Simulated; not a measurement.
# GaN: the band gap under zero-point and thermal motion, part 4 of 6

Aim: by how much do lattice vibrations shift the gap of GaN at 0 K and on heating? The cell was relaxed beforehand at this level; its volume lies 3.4 % under that of the starting entry.

DFT LDA, scalar-relativistic, plane waves, PAW; PAW set soft_1.

So far, gap on the ground-state mesh (eV): step 2 (tight relaxation) 1.96; step 3 (effective masses) 1.96. Also highest frequency (cm⁻¹): step 5 (phonons) 731.

## 7. Thermal line, sign 1

All modes are displaced at once by their r.m.s. amplitudes at 0 K with random signs.

The input, input.yaml:

```yaml
crystal:
  lattice:
    - [0.0, 8.9104100564, 8.9104100564]
    - [8.9104100564, 0.0, 8.9104100564]
    - [8.9104100564, 8.9104100564, 0.0]
  atoms:
    - { symbol: Ga, position: [0.0015205642, 0.0018219172, -0.0024922688] }
    - { symbol: Ga, position: [0.2471020431, 0.0057384149, 0.0021454558] }
    - { symbol: Ga, position: [0.5046234944, -0.0032651078, 0.0012065185] }
    - { symbol: Ga, position: [0.7466959373, 0.007047367, -0.0001044121] }
    - { symbol: Ga, position: [-0.0026293426, 0.2509030352, -0.0018604971] }
    - { symbol: Ga, position: [0.2498263038, 0.2505500343, -0.0024587952] }
    - { symbol: Ga, position: [0.4977393997, 0.2516933948, -0.0008407543] }
    - { symbol: Ga, position: [0.7541145487, 0.2397609327, 0.0014162622] }
    - { symbol: Ga, position: [0.0029233313, 0.4958113889, -0.001332675] }
    - { symbol: Ga, position: [0.2515588057, 0.4982355672, 0.0002151868] }
    - { symbol: Ga, position: [0.5024834533, 0.5022482262, -0.0068270555] }
    - { symbol: Ga, position: [0.7508017393, 0.4998369262, -0.0007839368] }
    - { symbol: Ga, position: [0.0018865091, 0.7414508104, 0.0007237886] }
    - { symbol: Ga, position: [0.246658822, 0.7484405267, 0.0023586442] }
    - { symbol: Ga, position: [0.5048048666, 0.7508031015, -0.0008808329] }
    - { symbol: Ga, position: [0.7463764873, 0.7527588025, 0.0011816783] }
    - { symbol: Ga, position: [0.0012339871, 0.0001441331, 0.2471355118] }
    - { symbol: Ga, position: [0.250905501, 0.005213727, 0.2481350241] }
    - { symbol: Ga, position: [0.500944591, 0.0027251173, 0.2485218703] }
    - { symbol: Ga, position: [0.7515097563, 0.0003550463, 0.2483594193] }
    - { symbol: Ga, position: [0.0002717176, 0.2498272568, 0.2524555264] }
    - { symbol: Ga, position: [0.2481755507, 0.250943492, 0.2494371696] }
    - { symbol: Ga, position: [0.4957181341, 0.2498338406, 0.2535122745] }
    - { symbol: Ga, position: [0.7515600931, 0.2490438945, 0.2490237478] }
    - { symbol: Ga, position: [-3.68066e-05, 0.4899729029, 0.2585083142] }
    - { symbol: Ga, position: [0.2515355096, 0.5054857154, 0.2472192513] }
    - { symbol: Ga, position: [0.4978642741, 0.4959912518, 0.2513637038] }
    - { symbol: Ga, position: [0.7534582133, 0.497931744, 0.2477798759] }
    - { symbol: Ga, position: [-0.0026748172, 0.7450949084, 0.2494452326] }
    - { symbol: Ga, position: [0.2425219195, 0.7537245532, 0.250256354] }
    - { symbol: Ga, position: [0.4979292101, 0.7506400603, 0.2490283444] }
    - { symbol: Ga, position: [0.7549558794, 0.7439222523, 0.2433839455] }
    - { symbol: Ga, position: [0.000966223, 0.0014065086, 0.4991406661] }
    - { symbol: Ga, position: [0.2499699928, 0.0008084405, 0.499573577] }
    - { symbol: Ga, position: [0.500319639, -0.0012676556, 0.5012955242] }
    - { symbol: Ga, position: [0.7464285145, 0.0029820089, 0.500730067] }
    - { symbol: Ga, position: [0.0039670399, 0.2493798947, 0.4988742413] }
    - { symbol: Ga, position: [0.2603225494, 0.2447752079, 0.4951037227] }
    - { symbol: Ga, position: [0.5051409266, 0.2521705124, 0.5027043369] }
    - { symbol: Ga, position: [0.7526829775, 0.2491709446, 0.504653516] }
    - { symbol: Ga, position: [0.0018239808, 0.4987243561, 0.5024354019] }
    - { symbol: Ga, position: [0.2524331006, 0.4996495915, 0.4967951307] }
    - { symbol: Ga, position: [0.5063256612, 0.5002658114, 0.4973407946] }
    - { symbol: Ga, position: [0.748183308, 0.4965080195, 0.5035837639] }
    - { symbol: Ga, position: [-0.006546556, 0.7533007734, 0.4994051288] }
    - { symbol: Ga, position: [0.2478661472, 0.7487625015, 0.5018595841] }
    - { symbol: Ga, position: [0.502285186, 0.7460192002, 0.4982526563] }
    - { symbol: Ga, position: [0.7537445657, 0.748002891, 0.496671169] }
    - { symbol: Ga, position: [0.0012592297, -0.0059189516, 0.7519328294] }
    - { symbol: Ga, position: [0.2521660759, -0.0007507162, 0.7529830682] }
    - { symbol: Ga, position: [0.4949372193, 0.0041415192, 0.7479514015] }
    - { symbol: Ga, position: [0.7456249192, 0.0021973452, 0.7498819138] }
    - { symbol: Ga, position: [0.0043386301, 0.2522255571, 0.7455441142] }
    - { symbol: Ga, position: [0.2489428043, 0.2538325983, 0.7519706846] }
    - { symbol: Ga, position: [0.5017797527, 0.2511165511, 0.7502510095] }
    - { symbol: Ga, position: [0.7495333005, 0.2564680379, 0.7482153776] }
    - { symbol: Ga, position: [-0.0051076058, 0.5028496561, 0.7540306386] }
    - { symbol: Ga, position: [0.2521831364, 0.5005133803, 0.7486853431] }
    - { symbol: Ga, position: [0.500329874, 0.5001317447, 0.7470065089] }
    - { symbol: Ga, position: [0.7443966807, 0.5061581322, 0.747541483] }
    - { symbol: Ga, position: [-0.0047808192, 0.74678107, 0.7530920065] }
    - { symbol: Ga, position: [0.2462156331, 0.7518807302, 0.7534249538] }
    - { symbol: Ga, position: [0.4993388467, 0.752553317, 0.7513330032] }
    - { symbol: Ga, position: [0.7458156575, 0.7486403637, 0.7524228982] }
    - { symbol: "N", position: [0.0650877446, 0.0662942164, 0.0579699326] }
    - { symbol: "N", position: [0.3145992642, 0.0599782058, 0.0681736478] }
    - { symbol: "N", position: [0.5644572587, 0.0630202156, 0.0655231166] }
    - { symbol: "N", position: [0.8092441792, 0.0588559621, 0.0646677594] }
    - { symbol: "N", position: [0.0585747166, 0.3065491057, 0.0680705479] }
    - { symbol: "N", position: [0.305359393, 0.320265394, 0.0537791758] }
    - { symbol: "N", position: [0.5622810623, 0.3183541561, 0.0615873681] }
    - { symbol: "N", position: [0.8197454168, 0.3097343808, 0.063693068] }
    - { symbol: "N", position: [0.0573871131, 0.5648642992, 0.0607837921] }
    - { symbol: "N", position: [0.3167049031, 0.5630540434, 0.0638022353] }
    - { symbol: "N", position: [0.56441155, 0.5631912793, 0.0631996256] }
    - { symbol: "N", position: [0.8102053943, 0.5693807925, 0.0644830253] }
    - { symbol: "N", position: [0.0693323047, 0.8145152762, 0.0589511924] }
    - { symbol: "N", position: [0.3157023182, 0.8118355708, 0.0596691374] }
    - { symbol: "N", position: [0.5563676768, 0.815921227, 0.0657445634] }
    - { symbol: "N", position: [0.8177136188, 0.8194758332, 0.0559029142] }
    - { symbol: "N", position: [0.0695960097, 0.0564640934, 0.3163281152] }
    - { symbol: "N", position: [0.3100853217, 0.069940826, 0.3088150197] }
    - { symbol: "N", position: [0.5630180541, 0.064508564, 0.3098571745] }
    - { symbol: "N", position: [0.8171492071, 0.0577585733, 0.3176801729] }
    - { symbol: "N", position: [0.0533191703, 0.3142919573, 0.317835846] }
    - { symbol: "N", position: [0.3086048032, 0.3124222302, 0.3077616061] }
    - { symbol: "N", position: [0.557152332, 0.3136283338, 0.3187811634] }
    - { symbol: "N", position: [0.8121493786, 0.3034143018, 0.3150952084] }
    - { symbol: "N", position: [0.0611167645, 0.5574516131, 0.3153950925] }
    - { symbol: "N", position: [0.3189768395, 0.5665143403, 0.310485657] }
    - { symbol: "N", position: [0.5628413755, 0.558602333, 0.3148031996] }
    - { symbol: "N", position: [0.8064214593, 0.5611066937, 0.3096218144] }
    - { symbol: "N", position: [0.0533864958, 0.818052552, 0.3067448136] }
    - { symbol: "N", position: [0.3152181159, 0.8129998147, 0.3114214046] }
    - { symbol: "N", position: [0.5658979904, 0.8209189199, 0.3087665835] }
    - { symbol: "N", position: [0.8091962534, 0.8090903962, 0.3169402097] }
    - { symbol: "N", position: [0.0632237113, 0.0543329999, 0.5721890215] }
    - { symbol: "N", position: [0.314409191, 0.0575458466, 0.571430366] }
    - { symbol: "N", position: [0.5644820104, 0.0645099507, 0.5651143698] }
    - { symbol: "N", position: [0.8188876606, 0.0583576287, 0.5670648062] }
    - { symbol: "N", position: [0.0698706757, 0.306314412, 0.5661727371] }
    - { symbol: "N", position: [0.315129966, 0.3176189515, 0.5579918481] }
    - { symbol: "N", position: [0.566331598, 0.31785661, 0.561241506] }
    - { symbol: "N", position: [0.8072897404, 0.3158723621, 0.5682446044] }
    - { symbol: "N", position: [0.0625750544, 0.5636744058, 0.5624862065] }
    - { symbol: "N", position: [0.3066758197, 0.5596189387, 0.563570694] }
    - { symbol: "N", position: [0.5661636724, 0.551819249, 0.5658399757] }
    - { symbol: "N", position: [0.8168623162, 0.5592434607, 0.5562833602] }
    - { symbol: "N", position: [0.0583965687, 0.810684292, 0.5688848239] }
    - { symbol: "N", position: [0.3075727857, 0.8092752727, 0.5650575234] }
    - { symbol: "N", position: [0.5651645733, 0.8187905171, 0.5561800384] }
    - { symbol: "N", position: [0.8024887099, 0.8128520656, 0.5679474147] }
    - { symbol: "N", position: [0.0563387343, 0.0588863298, 0.8184324929] }
    - { symbol: "N", position: [0.3145125499, 0.0654283367, 0.8140204271] }
    - { symbol: "N", position: [0.5590502444, 0.0639005813, 0.813959698] }
    - { symbol: "N", position: [0.8113873076, 0.0612032057, 0.8185929671] }
    - { symbol: "N", position: [0.0548045256, 0.3186493901, 0.8085685288] }
    - { symbol: "N", position: [0.3117540649, 0.3125900909, 0.8113691103] }
    - { symbol: "N", position: [0.5697477856, 0.3116679493, 0.8076887739] }
    - { symbol: "N", position: [0.8139073912, 0.3194398962, 0.8059432832] }
    - { symbol: "N", position: [0.0604219475, 0.5645266056, 0.8180967108] }
    - { symbol: "N", position: [0.3119818055, 0.5637693858, 0.8128374186] }
    - { symbol: "N", position: [0.5628600008, 0.5603469679, 0.8107426874] }
    - { symbol: "N", position: [0.8086205298, 0.5634245935, 0.812095712] }
    - { symbol: "N", position: [0.0559042155, 0.8091309403, 0.8159093155] }
    - { symbol: "N", position: [0.3129825246, 0.8059856537, 0.817074348] }
    - { symbol: "N", position: [0.5597050435, 0.8183642524, 0.8117338017] }
    - { symbol: "N", position: [0.8130793101, 0.810999596, 0.8150847486] }
kpoints:
  mp_grid: { grid: [2, 2, 2] }
hamiltonian:
  xc: lda
  pseudopotentials: { kind: paw, paw: { folder: soft_1 }, xc_functional: pbe }
scf:
  occupations: { method: gaussian, width: 0.01 }
  n_extra_bands: 32
output:
  forces: true
  stress: true
  eigenvalues: true
  eigenstates: { kpoints: [[0.0, 0.0, 0.0], [0.0, 0.0, 0.0]] }
```

Command:

```sh
$ dft run input.yaml --threads 4 --pin off --max-ram 10240MiB --backend cpu --events-out ev --progress --plain --runs-dir out
```

Numbers of over 12 decimals in the logs are rounded to 6 here.

Output:

```text
[...]
Crystal: 128 atoms, lattice volume = 1414.891 Å³
Basis set: ecut = 420 eV, 27581 PW (Γ)
Bands: 608, of which v1, the nominal top of the filled ones, is band 576 counted from 1 (575 counted from 0)
Symmetry: 1 space group operations
[...]
k-points: 8
[...]
SCF iter   1: F=—  HF=-261290.162620 eV  |F-HF|=—  |Δ(HF+E_count)|=         —  Δρ=1.07e-1  dr2=1.44e2  ethr=3.10e-3  ⟨swp⟩=4.6  Hψ=16936  notcnv=0
[...]
SCF iter  11: F=-261248.532580 eV  HF=-261248.532580 eV  |F-HF|=1.97e-8  |Δ(HF+E_count)|=   7.46e-8  Δρ=1.68e-6  dr2=3.53e-8  ethr=8.68e-12  ⟨swp⟩=4.0  Hψ=17057  notcnv=0
SCF 1 converged in 11 iterations: F = -261248.532580 eV  dr2 = 3.53e-8
[...]
SCF converged after 11 iterations
Free energy (F): -261248.532580 eV
[...]
Internal energy: -261248.532580 eV  (E = F + TS)
E sigma→0 (E₀):  -261248.532580 eV
Fermi energy:    10.799081 eV
[...]
--- Forces (eV/Å), atoms counted from 1 ---
  atom   1  Ga     0.18022902     0.53321845    -0.84282010
  atom   2  Ga    -1.19038321     1.01820533    -0.08647814
  atom   3  Ga     0.85112252    -0.74634851     0.29369680
  atom   4  Ga    -1.35785871     0.28445532    -0.63866400
  atom   5  Ga    -0.47633333     0.51514657     0.83379587
  atom   6  Ga    -0.17203979    -0.10994349    -0.86564148
  atom   7  Ga     0.11552940     0.13659987     0.46138593
  atom   8  Ga     1.24475032    -1.21010864     1.50266460
  atom   9  Ga     0.98250530     0.07464276    -0.68546046
  atom  10  Ga     1.22397189    -0.90442249     0.65489600
  atom  11  Ga     0.89621371     0.87248993     0.02858579
  atom  12  Ga     0.40103497     0.39869877    -0.05313131
  atom  13  Ga     1.43061611    -0.69117405     1.43461732
  atom  14  Ga    -0.16194087     0.98373158     1.27256058
  atom  15  Ga     0.17483616    -0.71534150    -0.98192226
  atom  16  Ga     0.29437498     0.25174953     0.71555017
  atom  17  Ga     0.49425065     0.20439442     0.62970902
  atom  18  Ga    -0.52997303     1.01382237    -0.89660477
  atom  19  Ga     0.42235120    -0.01500588    -0.22694188
  atom  20  Ga     0.26195800     0.78265866    -0.70581674
  atom  21  Ga    -0.68985822    -0.27924115    -1.22204499
  atom  22  Ga    -0.19990968    -1.23856047     0.16235967
  atom  23  Ga    -0.26966140    -0.10062687     0.88043479
  atom  24  Ga     0.03202233    -0.15924989    -0.84396311
  atom  25  Ga     0.87490924    -2.25219511     1.41430532
  atom  26  Ga     0.06614534     0.47062804    -0.61702884
  atom  27  Ga     0.08050045     0.43754518     1.54991589
  atom  28  Ga    -0.41822491    -0.58680698    -1.49023450
  atom  29  Ga     0.14023903    -0.45815690     0.41040568
  atom  30  Ga    -0.19977051     0.32509866     0.98337514
  atom  31  Ga     0.25496235     1.08104161    -0.05987601
  atom  32  Ga     1.24382102    -0.32155118     0.63315422
  atom  33  Ga    -0.27870797     1.10342599    -0.52930068
  atom  34  Ga    -0.14583839     0.49688809    -0.27656618
  atom  35  Ga     0.15248257    -0.16814812     0.98604215
  atom  36  Ga    -0.16568780     1.27735527     0.15966652
  atom  37  Ga     1.03148361     0.99474529    -1.29051783
  atom  38  Ga     1.14971391    -0.06011366    -0.18980524
  atom  39  Ga     0.16673621    -0.46386254    -0.52387245
  atom  40  Ga    -0.67756305    -0.26951870    -0.17656632
[...]
atom 117  N      0.19880096     1.90685301     0.69867348
  atom 118  N      0.41241773     0.49322885     0.54634473
  atom 119  N      1.42781439    -0.53949684    -1.26712091
  atom 120  N      0.23698407     0.96400755    -0.69069113
  atom 121  N     -1.65256402    -0.23683645    -0.38832157
  atom 122  N     -0.29639889     0.13356292     0.08255657
  atom 123  N      0.51489801    -0.90623645     0.59599962
  atom 124  N      0.20905088     0.19885841     0.10278696
  atom 125  N     -0.39363059     0.69640548     0.89551136
  atom 126  N      0.34711977    -0.60063123     0.94294421
  atom 127  N     -0.26171466     0.29098200    -0.43919637
  atom 128  N      0.29696092    -1.20626409    -0.76016802
  max |Σ_I F_I| component: 4.40e-6 eV/Å
--- Stress (GPa, compression-positive) ---
        1.176470       0.214011      -0.211827
        0.214011       0.887100      -0.623936
       -0.211827      -0.623936       0.885586
  P = ⅓ Tr σ = 0.9831 GPa (9.831 kbar)
--- Band table (eV; the first three rows and the last of 8) ---
  k-point 0: bands = [... 572 lower, 9.4383, 9.8262, 9.8497, 9.8735, 11.7247, 12.9880, 13.0070, 13.0910, ... 28 higher]
  k-point 1: bands = [... 572 lower, 9.6479, 9.6972, 9.7056, 9.7208, 12.7830, 12.8321, 13.6772, 13.6995, ... 28 higher]
  k-point 2: bands = [... 572 lower, 9.5851, 9.6420, 9.7295, 9.7632, 12.7700, 12.8443, 13.6293, 13.6547, ... 28 higher]
  k-point 7: bands = [... 572 lower, 9.6452, 9.6507, 9.6733, 9.7262, 12.7916, 12.8337, 13.6619, 13.6952, ... 28 higher]
```

Wall time 14 min (4 threads of Arm Neoverse V1, shared host); peak memory 7 GiB; 54 min of CPU time.

Numbers from this step:

```
free energy     : -261248.5326 eV
pressure        : 0.9831 GPa
energy per atom : -2041.0042 eV
```

From the run's Fermi level; bands 1 to 576 are filled. Levels at the listed points:

```
k1  k2  k3  band 574 (eV)  band 575 (eV)  band 576 (eV)  band 577 (eV)  band 578 (eV)  band 579 (eV)
 0   0   0        -0.9729        -0.9494        -0.9256         0.9256          2.189          2.208
 0   0   0        -0.9729        -0.9494        -0.9256         0.9256          2.189          2.208
```

Force (size) by element, in eV/Å:

```
element  atoms  mean  spread (r.m.s.)  least  largest
     Ga     64  1.15             0.48   0.26     2.80
      N     64  1.44             0.55   0.13     2.61
```

The atoms with the largest values:

```
atom         x, y, z (Å)        force (eV/Å)
Ga25    6.67, 2.30, 4.37   0.87, -2.25, 1.41
 N73    5.57, 1.05, 5.54  -0.61, 2.41, -0.79
 N70    3.33, 3.20, 5.57  -0.06, 2.28, -0.44
 N77    7.78, 1.14, 7.88  0.49, -0.91, -2.07
 Ga8    2.15, 6.73, 8.86   1.24, -1.21, 1.50
 N92   7.76, 9.94, 12.19    0.62, 2.06, 0.63
N104  7.88, 12.26, 10.01   -1.97, 0.45, 0.84
 N97    5.58, 5.66, 1.05  -0.36, -1.48, 1.57
```

The run ends at a pressure of 0.98 GPa, with forces up to 2.8 eV/Å.

[end of part 4 of 6]

[Launcher and loader lines and one remark on files are left out of these logs.]

[Logs are printed without paths, hosts, clocks, repeated set-up lines and the standing remarks that a program may print on its own settings, such as how far it seeks lower states.]

[Hosts, paths, dates, database ids (printed as entryN), source tags and the programs' standing remarks are cut or masked in the printed files.]
